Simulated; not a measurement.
# Al2InN3 (Cmc2_1): a band-gap study from PBE to G0W0 at the band limit

Wanted: the gap of Al2InN3 (Cmc2_1) by functionals, hybrids and G0W0, carried to the basis limit, with what remains uncertain.

Calculated with an electronic-structure code; density functionals, hybrids, G0W0, plane waves, PAW.

### Step 1. Starting point

Symmetry: Cmc2_1, No. 36, orthorhombic system. Conventional cell: a = 9.760 Å, b = 5.611 Å, c = 5.199 Å, α = 90.00°, β = 90.00°, γ = 90.00°. Nearest to Al lie 4 N at 1.89 to 1.90 Å. Nearest to In lie 4 N at 2.16 to 2.19 Å. Nearest to N lie 3 Al at 1.89 to 1.90 Å and 1 In at 2.16 Å. Nearest to N lie 2 Al at 1.89 Å and 2 In at 2.17 to 2.19 Å. Farther neighbours and most contacts between anions are not listed.

As a file:

```cif
data_structure
_symmetry_space_group_name_H-M 'Cmc2_1'
_symmetry_Int_Tables_number 36
_cell_length_a 9.7600
_cell_length_b 5.6110
_cell_length_c 5.1995
_cell_angle_alpha 90.000
_cell_angle_beta 90.000
_cell_angle_gamma 90.000
_cell_volume 284.74
loop_
_atom_site_label
_atom_site_type_symbol
_atom_site_symmetry_multiplicity
_atom_site_Wyckoff_symbol
_atom_site_fract_x
_atom_site_fract_y
_atom_site_fract_z
_atom_site_occupancy
Al1 Al 8 b 0.67172 0.66318 0.49163 1
In1 In 4 a 0.00000 0.67808 0.48638 1
N1 N 8 b 0.68528 0.64830 0.85580 1
N2 N 4 a 0.00000 0.70191 0.90676 1
```

The cell and positions are those that the Materials Project relaxed with its own functionals (PBE, PBE+U or r2SCAN), kept fixed.

### Step 2. PBE bands

Levels along a band path, at the cheap level, show where the edges lie and whether the meshes to come will hold them.

This step: DFT, PBE, plane waves, PAW; PAW set soft_1.

input.yaml reads:

```yaml
crystal:
  lattice:
    - [4.8800190524, -2.8055151375, 0.0]
    - [4.8800190524, 2.8055151375, 0.0]
    - [0.0, 0.0, 5.1994618]
  atoms:
    - { symbol: Al, position: [0.00854286, 0.33490025, 0.99162672] }
    - { symbol: Al, position: [0.66509975, 0.99145714, 0.99162672] }
    - { symbol: Al, position: [0.99145714, 0.66509975, 0.49162672] }
    - { symbol: Al, position: [0.33490025, 0.00854286, 0.49162672] }
    - { symbol: In, position: [0.32191553, 0.67808447, 0.98638376] }
    - { symbol: In, position: [0.67808447, 0.32191553, 0.48638376] }
    - { symbol: "N", position: [0.03698256, 0.33358057, 0.35579997] }
    - { symbol: "N", position: [0.66641943, 0.96301744, 0.35579997] }
    - { symbol: "N", position: [0.96301744, 0.66641943, 0.85579997] }
    - { symbol: "N", position: [0.33358057, 0.03698256, 0.85579997] }
    - { symbol: "N", position: [0.29809134, 0.70190866, 0.40676283] }
    - { symbol: "N", position: [0.70190866, 0.29809134, 0.90676283] }
kpoints:
  mp_grid: { grid: [6, 6, 4] }
  band_path:
    path:
      - [[0.0, 0.0, 0.0], [0.5, 0.5, 0.0], [0.33262704, 0.66737296, 0.0]]
      - [[-0.33262704, 0.33262704, 0.0], [0.0, 0.0, 0.0], [0.0, 0.0, 0.5], [-0.33262704, 0.33262704, 0.5]]
      - [[0.33262704, 0.66737296, 0.5], [0.5, 0.5, 0.5], [0.5, 0.5, 0.0]]
      - [[0.0, 0.0, 0.0], [0.0, 0.5, 0.0], [0.0, 0.5, 0.5], [0.0, 0.0, 0.5], [0.5, 0.5, 0.5]]
    npoints: 10
hamiltonian:
  xc: pbe
  pseudopotentials: { kind: paw, paw: { folder: soft_1 } }
scf:
  occupations: { method: fermi_dirac, width: 0.02 }
  n_extra_bands: 8
output:
  eigenvalues: true
  forces: true
  stress: true
  write_density: true
  write_potential: true
  elf: true
  volumetric_format: npy
```

Started as:

```console
dft run input.yaml --threads 2 --pin off --max-ram 92160MiB --backend cuda --events-out ev --progress --plain --runs-dir out --devices 1 --max-vram 13GiB
```

Numbers of over 12 decimals in the logs are rounded to 6 here.

What it wrote:

```text
scf.n_extra_bands = 8 over 34 filled bands (N_el = 68.0): the run solves 42 bands
GPUs: using 1 of 1 available (devices: 1).
Engine: dft, x86_64-unknown-linux-gnu
Pseudopotentials: kind: paw
Pseudopotential: Al, paw, valence charge 3, recommended cutoff 420 eV (normal), soft_1/Al.paw
Pseudopotential: In, paw, valence charge 13, recommended cutoff 420 eV (normal), soft_1/In.paw
Pseudopotential: N, paw, valence charge 5, recommended cutoff 420 eV (normal), soft_1/N.paw
Functional definition: PBE
  parameter kappa = 0.804
  parameter beta = 0.066725
  exchange = pbe_x(kappa = kappa, mu = beta*pi^2/3)
  correlation = pbe_c(beta = beta)
device memory: the entry about to start is reckoned to put 3.9 GiB on a device that reports 35.2 GiB free (of which the cap on the GPU budget leaves the run 13.0 GiB)
GPU FFT provider: cuFFT
GPU libraries: cuBLAS 13.8.2, cuFFT 12.4.0, cuSOLVER 12.3.4
Crystal: 12 atoms, lattice volume = 142.371 Å³
Basis set: ecut = 420 eV, 2793 PW (Γ), exchange–correlation on 80×80×72 points (8 copies of the dense FFT grid, shifted against one another)
Bands: 42, of which v1, the nominal top of the filled ones, is band 34 counted from 1 (33 counted from 0)
Symmetry: 4 space group operations
Space group: Cmc21 (ITA 36), of the structure as read, at distance tolerance 5.2e-5 Å
k-points: 39 of 144 (time reversal used)
Non-local potential: Al, projectors of the file, l = 0: 2, l = 1: 2, l = 2: 1
Non-local potential: In, projectors of the file, l = 0: 2, l = 1: 2, l = 2: 2, l = 3: 1
Non-local potential: N, projectors of the file, l = 0: 2, l = 1: 2, l = 2: 1
PAW form: soft (Blöchl's): semilocal exchange-correlation on the pseudo side does not see the compensation charge
PAW one-centre angular grid: Al, 110 points (default); XC on 64 Gauss nodes
PAW one-centre angular grid: In, 590 points (default); XC on 64 Gauss nodes
PAW one-centre angular grid: N, 110 points (default); XC on 64 Gauss nodes
Initial density: superposition of atomic densities (chi_scale 0.1, normalization cell, long waves kept (reshape's long-wave potential 0.07 eV rms))
Initial wavefunctions: pseudopotential atomic-orbital guess
GPU buffer pool allocated for 57600 grid points (all kernels)
GPU transforms: local potential and band sums: pruned to the plane-wave sphere, on 40×40×36
Functional: x = pbe(κ = 0.804, μ = 0.219515), c = pbe(β = 0.066725)
SCF iter   1: F=—  HF=-15666.433904 eV  |F-HF|=—  |Δ(HF+E_count)|=         —  Δρ=1.13e-1  dr2=2.20e1  ethr=3.10e-3  ⟨swp⟩=7.4  Hψ=6898  notcnv=0
preconditioner: auto → Resta (q_TF=auto, 2.412 Å⁻¹)  ε∞=4.3  [insulator: Δε(μ)=3.270 eV  Ē_g=14.068 eV  σ=0.020 eV  W_gap=1.00  n_scr=26 (ndim 8)  ℏωp=25.7 eV  f_vac=0.000  D(μ)=0.00/eV (n_scr^D=0)  ε∞_Penn≈4.3]
SCF iter   2: F=—  HF=-15660.547983 eV  |F-HF|=—  |Δ(HF+E_count)|=    5.89e0  Δρ=4.27e-2  dr2=1.56e0  ethr=3.10e-3  ⟨swp⟩=3.2  Hψ=3756  notcnv=0  defer=78
SCF iter   3: F=—  HF=-15660.269135 eV  |F-HF|=—  |Δ(HF+E_count)|=   2.79e-1  Δρ=2.08e-2  dr2=4.17e-1  ethr=2.29e-3  ⟨swp⟩=2.0  Hψ=2157  notcnv=0  defer=78
SCF iter   4: F=—  HF=-15660.227934 eV  |F-HF|=—  |Δ(HF+E_count)|=   4.12e-2  Δρ=2.35e-3  dr2=8.59e-3  ethr=6.13e-4  ⟨swp⟩=2.0  Hψ=1794  notcnv=0  defer=78
SCF iter   5: F=—  HF=-15660.231797 eV  |F-HF|=—  |Δ(HF+E_count)|=   3.86e-3  Δρ=1.36e-3  dr2=2.46e-3  ethr=1.26e-5  ⟨swp⟩=2.1  Hψ=3069  notcnv=0  defer=78
SCF iter   6: F=—  HF=-15660.232536 eV  |F-HF|=—  |Δ(HF+E_count)|=   7.39e-4  Δρ=6.89e-4  dr2=6.93e-4  ethr=3.62e-6  ⟨swp⟩=2.0  Hψ=2983  notcnv=0  defer=78
SCF iter   7: F=—  HF=-15660.232445 eV  |F-HF|=—  |Δ(HF+E_count)|=   9.08e-5  Δρ=1.24e-4  dr2=2.40e-5  ethr=1.02e-6  ⟨swp⟩=2.0  Hψ=2192  notcnv=0  defer=78
SCF iter   8: F=—  HF=-15660.232466 eV  |F-HF|=—  |Δ(HF+E_count)|=   2.05e-5  Δρ=2.66e-5  dr2=1.03e-6  ethr=3.53e-8  ⟨swp⟩=2.2  Hψ=2695  notcnv=0  defer=78
SCF iter   9: F=-15660.232467 eV  HF=-15660.232466 eV  |F-HF|=1.01e-8  |Δ(HF+E_count)|=   6.60e-7  Δρ=3.14e-6  dr2=1.16e-8  ethr=1.47e-10  ⟨swp⟩=16.3  Hψ=12903  notcnv=0
SCF 1 converged in 9 iterations: F = -15660.232467 eV  dr2 = 1.16e-8
[...]
device memory: the entry about to start is reckoned to put 1.8 GiB on a device that reports 35.2 GiB free (of which the cap on the GPU budget leaves the run 13.0 GiB)
NSCF: frozen V_eff on 114 k-points
SCF converged after 9 iterations
Free energy (F): -15660.232467 eV
Harris-Foulkes:  -15660.232466 eV  (|F-HF|=1.01e-8)
Internal energy: -15660.232467 eV  (E = F + TS)
E sigma→0 (E₀):  -15660.232467 eV
Fermi energy:    9.395537 eV
--- Per-component energies (eV) ---
  E_band       = 61.711663
  E_kinetic    = 1321.325457
  E_local      = -3472.801301  (includes V_loc(G=0)·N_el)
  E_nonlocal   = 905.673609
  E_hartree    = 1380.437440
  E_xc         = -798.736836
  E_vxc        = -754.978276  (∫ρ·V_xc dr)
  E_paw        = -11071.245134  (= ΣΔE_a)
  E_vpaw       = -698.388697  (= ΣTr[D̂ρ^β])
  E_aug_tail   = 0.005281  (compensation charges beyond the density's cutoff)
  E_ewald      = -3924.890984
  E_smearing   = -0.000000  (= −TS)
  E_closure    = -0.000000  (closes the sum)
  Σ components = -15660.232467   (vs F -15660.232467, Δ=0.00e0)
--- Forces (eV/Å), atoms counted from 1 ---
  atom   1  Al    -0.00134153     0.00785701     0.00304652
  atom   2  Al     0.00134153     0.00785701     0.00304652
  atom   3  Al     0.00134153    -0.00785701     0.00304652
  atom   4  Al    -0.00134153    -0.00785701     0.00304652
  atom   5  In     0.00000000     0.00559878     0.00671183
  atom   6  In     0.00000000    -0.00559878     0.00671183
  atom   7  N     -0.00080549     0.00547545    -0.00147551
  atom   8  N      0.00080549     0.00547545    -0.00147551
  atom   9  N      0.00080549    -0.00547545    -0.00147551
  atom  10  N     -0.00080549    -0.00547545    -0.00147551
  atom  11  N      0.00000000    -0.01129131    -0.00987405
  atom  12  N      0.00000000     0.01129131    -0.00987405
  max |Σ_I F_I| component: 4.04e-5 eV/Å
--- Stress (GPa, compression-positive) ---
        4.300285       0.000000       0.000000
        0.000000       4.335564       0.000000
        0.000000       0.000000       4.490232
  P = ⅓ Tr σ = 4.3754 GPa (43.754 kbar)
--- Band table (eV; the first three rows and the last of 39) ---
  k-point 0: bands = [... 30 lower, 7.6265, 8.1739, 8.1811, 8.2460, 10.5384, 12.7805, 13.5116, 13.8779, ... 4 higher]
  k-point 1: bands = [... 30 lower, 7.6928, 7.8019, 8.0637, 8.1100, 11.4284, 12.9158, 14.1790, 14.3991, ... 4 higher]
  k-point 2: bands = [... 30 lower, 7.8501, 7.8501, 8.1149, 8.1149, 12.6473, 12.6473, 15.0665, 15.0665, ... 4 higher]
  k-point 38: bands = [... 30 lower, 7.3306, 7.3306, 7.6331, 7.6331, 12.9714, 12.9714, 13.9124, 13.9124, ... 4 higher]
```

It took 7.1 s on 1 × NVIDIA H100 80GB HBM3 (shared by 6 runs) with 2 threads of AMD EPYC 7R13 (Zen 3), shared host; peak memory 1 GiB.

Reading the cycles: dr2 is the Hartree energy of the density residual (eV), the measure of convergence; HF is the Harris–Foulkes estimate of the energy, which meets the free energy F at convergence.

Numbers from this step:

```yaml
pressure: 4.375 GPa
filled_bands: 34
gap: 2.292 eV
valence_top_at: Γ
conduction_bottom_at: Γ
least_direct_gap: 2.292 eV
```

The gap is direct, at Γ. The pressure of 4 GPa says that this functional would expand the cell; it is kept.

The electronic bands at the labelled points (eV, zero at the top of the highest nominally filled band):

```tsv
point	band 31	band 32	band 33	band 34	band 35	band 36	band 37	band 38
Γ	-0.62	-0.07	-0.06	0.00	2.29	4.53	5.27	5.63
halfway	-1.21	-0.70	-0.21	-0.13	3.23	4.80	5.88	6.21
Y	-0.70	-0.54	-0.49	-0.34	4.11	4.85	5.50	6.16
halfway	-0.62	-0.56	-0.50	-0.30	4.19	4.80	5.42	6.14
F0	-0.74	-0.65	-0.35	-0.25	4.34	4.73	5.46	5.99
jump to Δ0	-0.74	-0.65	-0.35	-0.25	4.34	4.73	5.46	5.99
halfway	-0.92	-0.89	-0.22	-0.19	3.50	5.09	5.71	5.98
Γ	-0.62	-0.07	-0.06	0.00	2.29	4.53	5.27	5.63
halfway	-0.55	-0.44	-0.18	-0.14	3.18	4.67	5.93	6.15
Z	-0.40	-0.40	-0.13	-0.13	4.40	4.40	6.82	6.82
halfway	-0.70	-0.70	-0.32	-0.32	4.67	4.67	6.02	6.02
B0	-0.90	-0.90	-0.66	-0.66	4.62	4.62	5.54	5.54
jump to G0	-0.90	-0.90	-0.66	-0.66	4.62	4.62	5.54	5.54
halfway	-0.90	-0.90	-0.62	-0.62	4.73	4.73	5.57	5.57
T	-0.92	-0.92	-0.61	-0.61	4.73	4.73	5.67	5.67
halfway	-0.91	-0.61	-0.55	-0.29	4.43	4.45	5.48	6.00
Y	-0.70	-0.54	-0.49	-0.34	4.11	4.85	5.50	6.16
jump to Γ	-0.62	-0.07	-0.06	0.00	2.29	4.53	5.27	5.63
halfway	-1.10	-0.73	-0.23	-0.14	3.28	4.93	5.76	5.95
S	-0.72	-0.60	-0.59	-0.28	4.36	4.61	5.79	5.95
halfway	-0.89	-0.67	-0.44	-0.31	4.17	4.89	5.43	5.60
R	-0.92	-0.92	-0.51	-0.51	4.57	4.57	5.62	5.62
halfway	-0.64	-0.64	-0.25	-0.25	4.71	4.71	5.84	5.84
Z	-0.40	-0.40	-0.13	-0.13	4.40	4.40	6.82	6.82
halfway	-0.65	-0.65	-0.21	-0.21	4.83	4.83	5.60	5.60
T	-0.92	-0.92	-0.61	-0.61	4.73	4.73	5.67	5.67
```

Electrostatic potential energy in the ac plane of the conventional cell at fractional y = 0.178, with atoms of Al and In and N within 0.2 Å of it. With pseudopotentials it is smooth inside the atoms' cores, unlike the true potential.

Values in eV, 8 rows by 16 columns, each cell a mean:
```
 -9   4 -15 -19   3   2   6 -21 -28   3   3   4 -13 -21   3  -5
  7   9 -16 -21   7  10  10  -3  -9   9  10  10 -14 -23   5   8
 11   8   1   1  10  11   8  -2  -5   6  11  11   4  -1   6  11
 10   0   5   2   3  10  -3 -26 -27 -11   9   7  -2   7  -2   9
  2   0   3   0   4  10  -2 -25 -27 -10   9   7  -2   5  -2   4
  9   9   3   4  10  11   9  -2  -4   6  11  11   6   2   7  10
  7  10  11  11  10   9  10  11  11  11   9  10  11  11  10   8
 -9   5  10  10   6   0   7   4   1   8   2   3   9  10   8  -6
```
Columns run along a (9.8 Å; values clipped at the 3rd and 97th percentile), rows up along c (5.2 Å), edges of the conventional cell, whose origin can differ from the input's. Atoms in or near the plane, at fractional coordinates: Al at (0.17, 0.49), Al at (0.83, 0.49), In at (0.50, 0.49), N at (0.19, 0.86), N at (0.81, 0.86), N at (0.50, 0.91).

ELF in the ac plane of the conventional cell at fractional y = 0.178, with atoms of Al and In and N within 0.2 Å of it. It is the smooth field of the valence electrons, not physical close to the nuclei.

Values, 8 rows by 16 columns, each cell a mean:
```
0.21 0.41 0.66 0.68 0.77 0.28 0.67 0.64 0.51 0.76 0.30 0.65 0.76 0.62 0.55 0.21
0.15 0.51 0.69 0.65 0.69 0.21 0.45 0.71 0.71 0.57 0.19 0.56 0.72 0.63 0.64 0.19
0.13 0.29 0.70 0.74 0.38 0.09 0.17 0.25 0.25 0.20 0.09 0.26 0.67 0.76 0.41 0.14
0.63 0.41 0.11 0.11 0.27 0.26 0.20 0.10 0.06 0.19 0.23 0.30 0.14 0.11 0.28 0.62
0.81 0.69 0.11 0.18 0.62 0.55 0.23 0.10 0.07 0.19 0.46 0.65 0.31 0.06 0.53 0.81
0.65 0.47 0.13 0.24 0.53 0.55 0.27 0.19 0.20 0.21 0.50 0.57 0.33 0.11 0.36 0.63
0.23 0.15 0.09 0.10 0.22 0.29 0.16 0.17 0.18 0.15 0.26 0.26 0.12 0.08 0.12 0.22
0.23 0.22 0.48 0.55 0.41 0.15 0.47 0.69 0.70 0.57 0.19 0.32 0.54 0.52 0.28 0.22
```
Columns run along a (9.8 Å), rows up along c (5.2 Å), edges of the conventional cell, whose origin can differ from the input's. Atoms in or near the plane, at fractional coordinates: Al at (0.17, 0.49), Al at (0.83, 0.49), In at (0.50, 0.49), N at (0.19, 0.86), N at (0.81, 0.86), N at (0.50, 0.91).

### Step 3. PBE+SOC

The many-body steps leave out spin-orbit coupling, so its effect is taken from a two-component run, with twice the bands.

This step: DFT, PBE with spin-orbit coupling, plane waves, PAW; PAW set soft_1.

Changes to input.yaml since step 2:

```diff
@@ -22,13 +22,20 @@
     path:
-      - [[0.0, 0.0, 0.0], [0.5, 0.5, 0.0], [0.33262704, 0.66737296, 0.0]]
-      - [[-0.33262704, 0.33262704, 0.0], [0.0, 0.0, 0.0], [0.0, 0.0, 0.5], [-0.33262704, 0.33262704, 0.5]]
-      - [[0.33262704, 0.66737296, 0.5], [0.5, 0.5, 0.5], [0.5, 0.5, 0.0]]
-      - [[0.0, 0.0, 0.0], [0.0, 0.5, 0.0], [0.0, 0.5, 0.5], [0.0, 0.0, 0.5], [0.5, 0.5, 0.5]]
-    npoints: 10
+      - [0.0, 0.0, 0.0]
+      - [0.5, 0.5, 0.0]
+      - [0.33262704, 0.66737296, 0.0]
+      - [-0.33262704, 0.33262704, 0.0]
+      - [0.0, 0.0, 0.5]
+      - [-0.33262704, 0.33262704, 0.5]
+      - [0.33262704, 0.66737296, 0.5]
+      - [0.5, 0.5, 0.5]
+    npoints: 1
 hamiltonian:
   xc: pbe
-  pseudopotentials: { kind: paw, paw: { folder: soft_1 } }
+  pseudopotentials: { kind: paw_fr, paw: { folder: soft_1 } }
 scf:
-  occupations: { method: fermi_dirac, width: 0.02 }
-  n_extra_bands: 8
+  occupations: { method: fixed }
+  n_extra_bands: 16
+magnetization:
+  noncollinear: true
+  spin_orbit: true
 output:
@@ -37,5 +44 @@
   stress: true
-  write_density: true
-  write_potential: true
-  elf: true
-  volumetric_format: npy
```

What it wrote:

```text
[...]
GPUs: using 1 of 1 available (devices: 1).
[...]
non-collinear run that drives no moment, with spin-orbit: no starting moment large enough to seed its density (crystal.atoms[].spin), no starting occupations that ask for one, no magnetisation constraint and no magnetic field, so the semilocal B_xc is pinned to zero
[...]
k-point 1: bands = [... 64 lower, 8.0616, 8.0616, 8.1093, 8.1093, 11.4280, 11.4280, 12.9162, 12.9162, ... 12 higher]
  k-point 2: bands = [... 64 lower, 8.1141, 8.1141, 8.1141, 8.1141, 12.6469, 12.6469, 12.6469, 12.6469, ... 12 higher]
  k-point 38: bands = [... 64 lower, 7.6340, 7.6340, 7.6340, 7.6340, 12.9691, 12.9691, 12.9691, 12.9691, ... 12 higher]
[key lines of the parts left out:]
SCF converged after 9 iterations
Magnetization: |M| = 0.0000 μB,  M = (+0.0000, +0.0000, +0.0000) μB
Free energy (F): -15664.077464 eV
Fermi energy:    8.246104 eV
P = ⅓ Tr σ = 4.3331 GPa (43.331 kbar)
```

Run time: 9.1 s. Hardware: 1 × NVIDIA H100 80GB HBM3 (shared by 6 runs) with 2 threads; peak memory 1 GiB.

This step gave:

* pressure: 4.333 GPa
* gap: 2.292 eV
* valence top at: Γ
* conduction bottom at: Γ
* least direct gap: 2.292 eV

The gap is that of PBE.

### Step 4. r2SCAN

r2SCAN sits between gradient functionals and hybrids in what it does to gaps, at little more than semilocal cost.

This step: DFT, r2SCAN, plane waves, PAW; PAW set soft_1.

Changes to input.yaml since step 3:

```diff
@@ -32,10 +32,7 @@
 hamiltonian:
-  xc: pbe
-  pseudopotentials: { kind: paw_fr, paw: { folder: soft_1 } }
+  xc: r2scan
+  pseudopotentials: { kind: paw, paw: { folder: soft_1 } }
 scf:
   occupations: { method: fixed }
-  n_extra_bands: 16
-magnetization:
-  noncollinear: true
-  spin_orbit: true
+  n_extra_bands: 8
 output:
```

What it wrote:

```text
[...]
GPUs: using 1 of 1 available (devices: 1).
[...]
GPU FFT provider: cuFFT
GPU libraries: cuBLAS 13.8.2, cuFFT 12.4.0, cuSOLVER 12.3.4
Crystal: 12 atoms, lattice volume = 142.371 Å³
Basis set: ecut = 500 eV, 3589 PW (Γ), exchange–correlation on 180×180×160 points (64 copies of the dense FFT grid, shifted against one another)
[...]
k-point 0: bands = [... 30 lower, 7.3622, 7.9163, 7.9300, 7.9918, 10.7298, 13.0937, 13.8071, 14.1837, ... 4 higher]
  k-point 1: bands = [... 30 lower, 7.4331, 7.5517, 7.8045, 7.8550, 11.6204, 13.2275, 14.4929, 14.7229, ... 4 higher]
  k-point 2: bands = [... 30 lower, 7.5909, 7.5909, 7.8783, 7.8783, 12.9092, 12.9092, 15.4430, 15.4430, ... 4 higher]
  k-point 38: bands = [... 30 lower, 7.0859, 7.0859, 7.3930, 7.3930, 13.2622, 13.2622, 14.2424, 14.2424, ... 4 higher]
[key lines of the parts left out:]
SCF converged after 9 iterations
Free energy (F): -15707.624984 eV
Fermi energy:    7.991834 eV
P = ⅓ Tr σ = -0.0054 GPa (-0.054 kbar)
```

The job ended after 8.2 s (1 × NVIDIA H100 80GB HBM3 (shared by 6 runs) with 2 threads; peak memory 1.1 GiB; 10 s of CPU time).

Numbers from this step:

| Property | Result |
| --- | --- |
| pressure | -0.005423 GPa |
| gap | 2.738 eV |
| valence top at | Γ |
| conduction bottom at | Γ |
| least direct gap | 2.738 eV |

The gap stands +0.45 eV against PBE.

### Step 5. HSE06

The screened hybrid is the usual rung above semilocal functionals: a quarter of exact exchange, cut off beyond a few ångström.

This step: DFT, HSE06, plane waves, PAW; PAW set soft_1.

Changes to input.yaml since step 4:

```diff
@@ -32,3 +32,3 @@
 hamiltonian:
-  xc: r2scan
+  xc: hse06
   pseudopotentials: { kind: paw, paw: { folder: soft_1 } }
@@ -39,3 +39 @@
   eigenvalues: true
-  forces: true
-  stress: true
```

What it wrote:

```text
[...]
GPUs: using 1 of 1 available (devices: 1).
[...]
davidson cushion auto → on  (no smearing: the cushion is to keep the highest requested band from converging to the state above it; pin scf.eigensolver.cushion to override)
[...]
GPU FFT provider: cuFFT
GPU libraries: cuBLAS 13.8.2, cuFFT 12.4.0, cuSOLVER 12.3.4
Crystal: 12 atoms, lattice volume = 142.371 Å³
Basis set: ecut = 420 eV, 2793 PW (Γ)
[...]
Fermi energy:    7.378555 eV
[...]
--- Band table (eV; the first three rows and the last of 39) ---
  k-point 0: bands = [... 30 lower, 6.7165, 7.2939, 7.3194, 7.3786, 10.8772, 13.3218, 13.8569, 14.2495, ... 4 higher]
  k-point 1: bands = [... 30 lower, 6.7905, 6.9226, 7.1747, 7.2357, 11.7895, 13.4768, 14.5817, 14.8204, ... 4 higher]
  k-point 2: bands = [... 30 lower, 6.9532, 6.9532, 7.2906, 7.2906, 13.1541, 13.1541, 15.6033, 15.6033, ... 4 higher]
  k-point 38: bands = [... 30 lower, 6.4406, 6.4406, 6.7846, 6.7846, 13.4230, 13.4230, 14.4716, 14.4716, ... 4 higher]
[key lines of the parts left out:]
Free energy (F): -15669.741939 eV
```

Run time: 91 s. Hardware: 1 × NVIDIA H100 80GB HBM3 (shared by 6 runs) with 2 threads; peak memory 2.2 GiB; 2.4 min of CPU time.

Numbers from this step:

```
gap                  : 3.499 eV
valence top at       : Γ
conduction bottom at : Γ
least direct gap     : 3.499 eV
```

The gap stands +1.21 eV against PBE.

(Part 1 of 3 ends here.)

[Paths, hosts, dates, memory and timing lines, banners, echoed tables and standing remarks are left out of the program output.]

[Logs are printed without paths, hosts, clocks, repeated set-up lines and the standing remarks that a program may print on its own settings, such as how far it seeks lower states.]

[Runs of the session that timed out or met a known fault of the program may be left out.]

[Cells called generated may have been cut or substituted from an entry of the Crystallography Open Database or the Materials Project.]

[Hosts, paths, dates, database ids (printed as entryN), source tags and the programs' standing remarks are cut or masked in the printed files.]
